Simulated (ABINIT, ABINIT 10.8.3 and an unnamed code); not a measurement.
## In2S3 (R-3c): Bethe-Salpeter spectra with ABINIT

Aim: the absorption spectrum of In2S3 (R-3c) with electron-hole interaction, and what each part of the kernel does.

Program: ABINIT 10.8.3 and the unnamed code. Level of theory: PBEsol and many-body steps on it, plane waves. Results are calculated unless marked as measured.

## Step 1: Starting point

The structure is trigonal, space group R-3c (No. 167). Conventional cell: a = 6.561 Å, b = 6.561 Å, c = 17.570 Å, α = 90.00°, β = 90.00°, γ = 120.00°. Nearest to In lie 6 S at 2.51 to 2.75 Å. Nearest to S lie 4 In at 2.51 to 2.75 Å. Farther neighbours and most contacts between anions are not listed.

Structure file:

```cif
data_structure
_symmetry_space_group_name_H-M 'P 1'
_symmetry_Int_Tables_number 1
_cell_length_a 6.9749
_cell_length_b 6.9749
_cell_length_c 6.9749
_cell_angle_alpha 56.111
_cell_angle_beta 56.111
_cell_angle_gamma 56.111
_cell_volume 218.33
loop_
_atom_site_label
_atom_site_type_symbol
_atom_site_fract_x
_atom_site_fract_y
_atom_site_fract_z
_atom_site_occupancy
In1 In 0.35500 0.35500 0.35500 1
In2 In 0.14500 0.14500 0.14500 1
In3 In 0.64500 0.64500 0.64500 1
In4 In 0.85500 0.85500 0.85500 1
S5 S 0.56000 0.94000 0.25000 1
S6 S 0.25000 0.56000 0.94000 1
S7 S 0.94000 0.25000 0.56000 1
S8 S 0.44000 0.06000 0.75000 1
S9 S 0.75000 0.44000 0.06000 1
S10 S 0.06000 0.75000 0.44000 1
```

The cell and positions come from the Crystallography Open Database and are kept as given unless a step says otherwise.

## Step 2: Empty states on the mesh, 2×2×2 mesh, 264 bands

This step: ABINIT 10.8.3; DFT, PBEsol, plane waves, norm-conserving pseudopotentials.

The sums over transitions need many empty states on a uniform mesh; this step solves for them.

Contents of run.abi:

```
acell 3*1.0 Angstrom
rprim 
  3.280500000020 1.893997558088 5.856666666700
  -3.280500000020 1.893997558088 5.856666666700
  0.000000000000 -3.787995116177 5.856666666700
ntypat 2
znucl 49 16
natom 10
typat 1 1 1 1 2 2 2 2 2 2
xred 
  0.355000000000 0.355000000000 0.355000000000
  0.145000000000 0.145000000000 0.145000000000
  0.645000000000 0.645000000000 0.645000000000
  0.855000000000 0.855000000000 0.855000000000
  0.560000000000 0.940000000000 0.250000000000
  0.250000000000 0.560000000000 0.940000000000
  0.940000000000 0.250000000000 0.560000000000
  0.440000000000 0.060000000000 0.750000000000
  0.750000000000 0.440000000000 0.060000000000
  0.060000000000 0.750000000000 0.440000000000
pp_dirpath "pseudos"
pseudos "In.upf, S.upf"
ecut 31
ngkpt 2 2 2
nshiftk 1
shiftk 0 0 0
kptopt 1
chksymbreak 0
iscf -2
irdden 1
istwfk *1
nband 264
nbdbuf 24
tolwfr 1e-09
nstep 60
prtvol 0
indata_prefix "in"
outdata_prefix "out"
tmpdata_prefix "tmp"
```

Launch:

```
$ OMP_NUM_THREADS=1 mpirun -n 4 abinit run.abi > log
```

Numbers of over 12 decimals in the logs are rounded to 6 here.

Log:

```text
.Version 10.8.3 of ABINIT. v10.8.2 released Aug 2026.

 Symmetries : space group R-3 c (#167); Bravais hR (rhombohedral)
[... echo of the input left out ...]
== DATASET  1 ==================================================================
-   mpi_nproc: 4, omp_nthreads: 1 (-1 if OMP is not activated)

--- !DatasetInfo
iteration_state: {dtset: 1, }
dimensions: {natom: 10, nkpt: 4, mband: 264, nsppol: 1, nspinor: 1, nspden: 1, mpw: 12219, }
cutoff_energies: {ecut:  31.0, pawecutdg:  -1.0, }
[...]
1.93400    1.93400    1.93425    1.93425    1.93868    1.94090    1.94944    1.94944
   1.95771    1.95771    1.97765    2.00984    2.01075    2.02745    2.03061    2.03226
 prteigrs : prtvol=0 or 1, do not print more k-points.

== END DATASET(S) ==============================================================
================================================================================

 -outvars: echo values of variables after computation  --------
            nband         264
             nkpt           4
          spgroup         167
 [... the other variables as echoed above ...]

 Calculation completed.
```

Wall time 4.4 min (4 MPI ranks of Arm Neoverse V1, shared host); peak memory 0.67 GiB.

Numbers from this step:

```
gap                                                           : 0.6106 eV
k of the valence top                                          : 0.5, 0, 0
k of the conduction bottom                                    : 0, 0, 0
least direct gap                                              : 0.6857 eV
k points computed                                             : 4
lowest point of the top converged band, above the valence top : 46.55 eV
```

On this mesh the gap is 0.611 eV.

The density comes from a self-consistent run that is not shown.

## Step 3: Screening, 2×2×2 mesh, 240 bands, screening to 119.7 eV

The RPA dielectric matrix is built and inverted for each q.

This step: RPA screening on PBEsol, plane waves, norm-conserving pseudopotentials.

Changes to run.abi since step 2:

```diff
@@ -28,10 +28,11 @@
 chksymbreak 0
-iscf -2
-irdden 1
 istwfk *1
-nband 264
-nbdbuf 24
-tolwfr 1e-09
-nstep 60
-prtvol 0
+occopt 1
+irdwfk 1
+optdriver 3
+nband 240
+ecuteps 4.4
+inclvkb 2
+awtr 1
+symchi 1
 indata_prefix "in"
```

Log:

```text
.Version 10.8.3 of ABINIT. v10.8.2 released Aug 2026.

 Symmetries : space group R-3 c (#167); Bravais hR (rhombohedral)
[... echo of the input left out ...]
== DATASET  1 ==================================================================
-   mpi_nproc: 4, omp_nthreads: 1 (-1 if OMP is not activated)

--- !DatasetInfo
iteration_state: {dtset: 1, }
dimensions: {natom: 10, nkpt: 4, mband: 240, nsppol: 1, nspinor: 1, nspden: 1, mpw: 12219, }
cutoff_energies: {ecut:  31.0, pawecutdg:  -1.0, }
[...]
--------------------------------------------------------------------------------
[... chi0 elements left out ...]
 For q-point:  0.000010 0.000020 0.000030
  dielectric constant =  41.6368
  dielectric constant without local fields =  43.8151

  Average fulfillment of the sum rule on Im[epsilon] for q-point    1 :     64.03  [%]
[... wings left out ...]
  q-point number  2        q = ( 0.500000, 0.000000, 0.000000) [r.l.u.]
--------------------------------------------------------------------------------
[... chi0 elements left out ...]
  Average fulfillment of the sum rule on Im[epsilon] for q-point    2 :     69.95  [%]

 [... 2 further q-points ...]
```

Elapsed: 4.8 min, on 4 MPI ranks; peak memory 3.7 GiB.

Numbers from this step:

* ε∞ with local fields, on this mesh, along the program's q direction: 41.64
* the same without local fields: 43.82
* plasma frequency: 23.57 eV
* plane waves in the screening matrix: 665

Local fields lower ε∞ by 5 %. On a Γ-centred mesh this coarse the value itself is usually too large, while a short band sum pulls it down.

## Step 4: Self-energy, 2×2×2 mesh, 240 bands, screening to 119.7 eV

The self-energy is evaluated for the states that the input lists, and the levels follow from it, in one-shot runs by the linearised quasiparticle equation.

This step: G0W0 on PBEsol, plane waves, norm-conserving pseudopotentials.

Changes to run.abi since step 3:

```diff
@@ -31,8 +31,17 @@
 irdwfk 1
-optdriver 3
+optdriver 4
 nband 240
+gwcalctyp 0
+ecutsigx 31
+symsigma 1
+nkptgw 2
+kptgw 
+  0.5000000000 0.0000000000 0.0000000000
+  0.0000000000 0.0000000000 0.0000000000
+bdgw 
+  43 46
+  43 46
 ecuteps 4.4
-inclvkb 2
-awtr 1
-symchi 1
+irdscr 1
+ppmodel 1
 indata_prefix "in"
```

Log:

```text
.Version 10.8.3 of ABINIT. v10.8.2 released Aug 2026.

 Symmetries : space group R-3 c (#167); Bravais hR (rhombohedral)
[... echo of the input left out ...]
== DATASET  1 ==================================================================
-   mpi_nproc: 4, omp_nthreads: 1 (-1 if OMP is not activated)

--- !DatasetInfo
iteration_state: {dtset: 1, }
dimensions: {natom: 10, nkpt: 4, mband: 240, nsppol: 1, nspinor: 1, nspden: 1, mpw: 12219, }
cutoff_energies: {ecut:  31.0, pawecutdg:  -1.0, }
[...]
Band     E0 <VxcDFT>   SigX SigC(E0)      Z dSigC/dE  Sig(E)    E-E0       E
[...]
45   4.783 -12.975  -9.150  -3.139   0.797  -0.254 -12.428   0.547   5.330
       46   6.558 -12.534  -9.099  -2.855   0.787  -0.270 -12.077   0.457   7.014

== END DATASET(S) ==============================================================
================================================================================

 -outvars: echo values of variables after computation  --------
           etotal      0.0000000000E+00
            nband         240
             nkpt           4
          spgroup         167
 [... the other variables as echoed above ...]

 Calculation completed.
```

It took 59 s on 4 MPI ranks; peak memory 2.8 GiB.

Numbers from this step:

```
G0W0 gap on the points computed              : 1.111 eV
starting gap on the mesh                     : 0.6106 eV
k of the valence top                         : 0.5, 0, 0
k of the conduction bottom                   : 0, 0, 0
least direct G0W0 gap on the computed points : 1.245 eV
```

The gap on the mesh goes from 0.61 eV to 1.11 eV, a correction of +0.50 eV.

The gap opens by 0.500 eV; the next steps shift the empty bands rigidly by 0.500 eV. The least direct G0W0 gap is 1.245 eV, so this shift leaves the direct transitions −0.06 eV off.

## Step 5: Excitons

Light makes an electron and a hole together. The Bethe-Salpeter equation adds their screened attraction and their exchange, in a window of bands around the gap.

This step: Bethe-Salpeter equation on PBEsol with a scissors shift, plane waves, norm-conserving pseudopotentials.

Changes to run.abi since step 4:

```diff
@@ -31,17 +31,17 @@
 irdwfk 1
-optdriver 4
-nband 240
-gwcalctyp 0
-ecutsigx 31
-symsigma 1
-nkptgw 2
-kptgw 
-  0.5000000000 0.0000000000 0.0000000000
-  0.0000000000 0.0000000000 0.0000000000
-bdgw 
-  43 46
-  43 46
-ecuteps 4.4
+optdriver 99
+bs_calctype 1
+mbpt_sciss 0.500 eV
+bs_loband 28
+nband 52
+bs_exchange_term 1
+bs_coulomb_term 11
+bs_coupling 0
+bs_algorithm 1
+bs_freq_mesh 0 7 0.05 eV
+zcut 0.15 eV
+ecuteps 4
+ecutwfn 15.5
+inclvkb 2
 irdscr 1
-ppmodel 1
 indata_prefix "in"
```

Log:

```text
.Version 10.8.3 of ABINIT. v10.8.2 released Aug 2026.

 Symmetries : space group R-3 c (#167); Bravais hR (rhombohedral)
[... echo of the input left out ...]
== DATASET  1 ==================================================================
-   mpi_nproc: 4, omp_nthreads: 1 (-1 if OMP is not activated)

--- !DatasetInfo
iteration_state: {dtset: 1, }
dimensions: {natom: 10, nkpt: 4, mband: 52, nsppol: 1, nspinor: 1, nspden: 1, mpw: 4320, }
cutoff_energies: {ecut:  15.5, pawecutdg:  -1.0, }
electrons: {nelect:   8.80000000E+01, charge:   0.00000000E+00, occopt:   1.00000000E+00, tsmear:   1.00000000E-02, }

 Exciton: Calculation of dielectric properties by solving the Bethe-Salpeter equation
 in frequency domain and reciprocal space on a transitions basis set.
 Based on a program developed by L. Reining, V. Olevano, F. Sottile,
 S. Albrecht, and G. Onida. Incorporated in ABINIT by M. Giantomassi.

.Using double precision arithmetic ; gwpc =  8

[... cell and pseudopotentials left out ...]
--------------------------------------------------------------------------------

 ==== K-mesh for the wavefunctions ====
 Number of points in the irreducible wedge :     4
[... list of points left out ...]
 Together with 12 symmetry operations and time-reversal symmetry
 yields     8 points in the full Brillouin Zone.

 ==== Q-mesh for the screening function ====
 Number of points in the irreducible wedge :     4
[... list of points left out ...]
 Together with 12 symmetry operations and time-reversal symmetry
 yields     8 points in the full Brillouin Zone.

 vcoul_init : cutoff-mode = AUXILIARY_FUNCTION
 q-points for optical limit:   1
     1)      0.000010    0.000020    0.000030
 setmesh: FFT mesh size selected  =    36x   36x   36
          total number of points  =        46656

 ==== Fundamental parameters for the solution of the Bethe-Salpeter equation: ====
 Algorithm: Direct diagonalization.
 Dimension of the v, W matrices,  npweps  = 549
 Cutoff for the wavefunctions,    npwwfn  = 4249
 Number of k-points in the IBZ,   nkibz   = 4
 Highest empty band included,     nband   = 52
 === Spin UP ===
 Number of resonant transitions          1088
 Lowest occupied state                   28
 Highest occupied state                  44
 Lowest unoccupied state                 45
 Highest unoccupied state                52
 Minimum frequency [eV]           Emin    =   0.00
 Maximum frequency [eV]           Emax    =   7.00
 Frequency step [eV]              dE      =   0.05
 Lorentzian broadening [eV]       eta     =   0.15
 RPA L0 with KS energies and KS wavefunctions
 Scissors operator energy [eV] =          0.50
 Local fields effects (v term) included
 Excitonic effects (W term) included
 Full W_GG' included
 W is read from an external SCR file
 Resonant-only calculation (Hermitian case)

 Calculating epsilon_Macro(q-->0,w), along the following directions:
 q = (  1.626000  0.000000  0.000000) [r.l.u.]
 q = (  0.000000  1.626000  0.000000) [r.l.u.]
 q = (  0.000000  0.000000  1.626000) [r.l.u.]
 q = (  0.986641 -0.986641 -0.000000) [r.l.u.]
 q = (  0.569637  0.569637 -1.139275) [r.l.u.]
 q = (  1.761447  1.761447  1.761447) [r.l.u.]
 Number of electrons calculated from density =   87.6954; Expected =   88.0000
 average of density, n =  0.059519
 r_s =    1.5889
 omega_plasma =   23.5334 [eV]

. Writing resonant excitonic Hamiltonian on file out_BSR; file size=   0.01 [Gb].
 Direct diagonalization of the resonant excitonic Hamiltonian, Matrix size= 1088
. Using LAPACK sequential version.
 Excitonic eigenvalues in eV up to n=   32
   1.14145   1.14145   1.23942   1.25578   1.25579   1.41917   1.41919   2.02458
   2.02458   2.79429   2.79439   2.80264   2.80276   2.80304   2.80307   2.82213
   2.82215   2.82585   2.84649   2.84652   2.84802   2.85339   2.85394   2.86418
   2.86511   2.86514   2.87574   2.91637   2.91682   2.93929   2.93932   3.02932

 First excitonic eigenvalue=    1.14 [eV]
 Last  excitonic eigenvalue=   12.56 [eV]

 GW  direct gap       1.19  0.00 [eV]
 EXC direct gap       1.14  0.00 [eV]
 EXC binding energy   0.04  0.00 [eV]

 Excitonic eigenvalues up to the GW energy gap [eV]
  1 (  1.14  0.00)
  2 (  1.14  0.00)

 Macroscopic dielectric function:
 omega [eV] <KS_RPA_nlf>  <GW_RPA_nlf>  <BSE>
   0.0000  35.2733   0.0000  24.0683   0.0000  25.5021   0.0000
   0.0500  35.3738   0.7267  24.0939   0.1627  25.5315   0.1884
   0.1000  35.6788   1.4909  24.1709   0.3284  25.6203   0.3805
   0.1500  36.1985   2.3347  24.3007   0.5003  25.7700   0.5802
   0.2000  36.9505   3.3111  24.4856   0.6817  25.9835   0.7920
   0.2500  37.9587   4.4914  24.7286   0.8767  26.2645   1.0207
   0.3000  39.2520   5.9792  25.0342   1.0899  26.6185   1.2724
   0.3500  40.8569   7.9301  25.4080   1.3270  27.0526   1.5543
   0.4000  42.7768  10.5872  25.8573   1.5950  27.5756   1.8759
   0.4500  44.9349  14.3327  26.3912   1.9030  28.1991   2.2491

 Writing KS-RPA macroscopic dielectric function without local fields to file: out_RPA_NLF_MDF
 Writing GW-RPA macroscopic dielectric function without local fields to file: out_GW_NLF_MDF
 Writing EXC Macroscopic dielectric function to file: out_EXC_MDF

== END DATASET(S) ==============================================================
================================================================================

 -outvars: echo values of variables after computation  --------
           etotal      0.0000000000E+00
            nband          52
             nkpt           4
          spgroup         167
 [... the other variables as echoed above ...]

 Calculation completed.
```

The job ended after 2.1 min (4 MPI ranks; peak memory 0.84 GiB; 8.4 min of CPU time).

Numbers from this step:

- direct gap of the transition levels: 1.186 eV
- transitions in the window: 1088
- first strong exciton (over a fiftieth of the strongest listed): 1.141 eV
- lowest state: 1.141 eV
- binding of the lowest state below the direct gap: 0.04465 eV
- Coulomb term of one mesh cell: 0.08156 eV

The binding is 0.55 times the screened Coulomb term of one mesh cell (0.08 eV), so it is not shown settled.

The lowest state lies at 1.141 eV, 0.045 eV under the direct gap.

Lines within 3 meV are set at the lowest of them, and the highest group, which the list may cut short, is left out. Exciton lines, with heights relative to the strongest:

```csv
position (eV),lines merged,"oscillator strength, relative"
1.141,2,86
1.239,1,100
1.256,2,0.0
1.419,2,0.0
2.025,2,40
2.794,2,0.0
2.803,4,0.1
```

Mean over the three Cartesian directions of q; broadening 0.15 eV; transition window only. Limits: finite bands, cutoff and mesh; exchange with frozen shells missing; no spin-orbit coupling; coarse k mesh; exciton not shown settled in the k mesh. ε₂ against photon energy; read off at these points:

```csv
photon energy (eV),BSE,no electron-hole interaction,"Kohn-Sham, no shift"
0.000,0,0,0
0.250,1.09,0.936,4.71
0.500,2.86,2.41,20.2
0.750,7.46,5.99,62.8
1.000,28.8,21.0,18.6
1.200,66.0,60.9,8.48
1.250,61.3,63.3,7.84
1.500,15.8,19.0,13.6
1.750,8.64,8.10,7.68
2.000,17.8,13.8,3.00
2.250,6.56,7.83,2.80
2.500,3.05,3.12,3.16
2.750,3.25,2.89,4.29
3.000,3.38,3.24,7.09
3.250,5.57,4.36,12.5
3.450,8.70,6.02,15.5
3.500,10.3,7.15,14.8
3.750,15.0,12.5,13.2
3.900,17.5,15.1,11.9
3.950,16.2,15.6,10.7
4.000,14.3,14.9,9.97
4.250,12.6,13.3,9.69
4.500,8.38,10,6.02
4.750,8.53,9.72,6.58
5.000,4.85,6.04,7.38
5.250,5.60,6.61,9.97
5.500,8.07,7.40,13.1
5.750,10.6,9.98,10.7
5.850,12.1,12.8,9.72
6.000,11.0,13.1,8.86
6.250,8.33,10.7,6.53
6.500,6.51,8.87,5.37
6.750,4.82,6.54,5.17
```

(Continued in part 2 of 3.)

[Paths, hosts, dates, memory and timing lines, banners, echoed tables and standing remarks are left out of the program output.]

[Logs are printed without paths, hosts, clocks, repeated set-up lines and the standing remarks that a program may print on its own settings, such as how far it seeks lower states.]

[Runs of the session that timed out or met a known fault of the program may be left out.]

[Hosts, paths, dates, database ids (printed as entryN), source tags and the programs' standing remarks are cut or masked in the printed files.]

[G0W0 gaps are taken among the corrected bands and points alone; a level outside them can change the order at an edge.]

[Where the unnamed code stands beside ABINIT at settings called matched, ABINIT's density can come from a denser mesh and the files from another edition; pairs whose starting gaps differed by over 0.03 eV were left out, so agreement reads better than it is.]
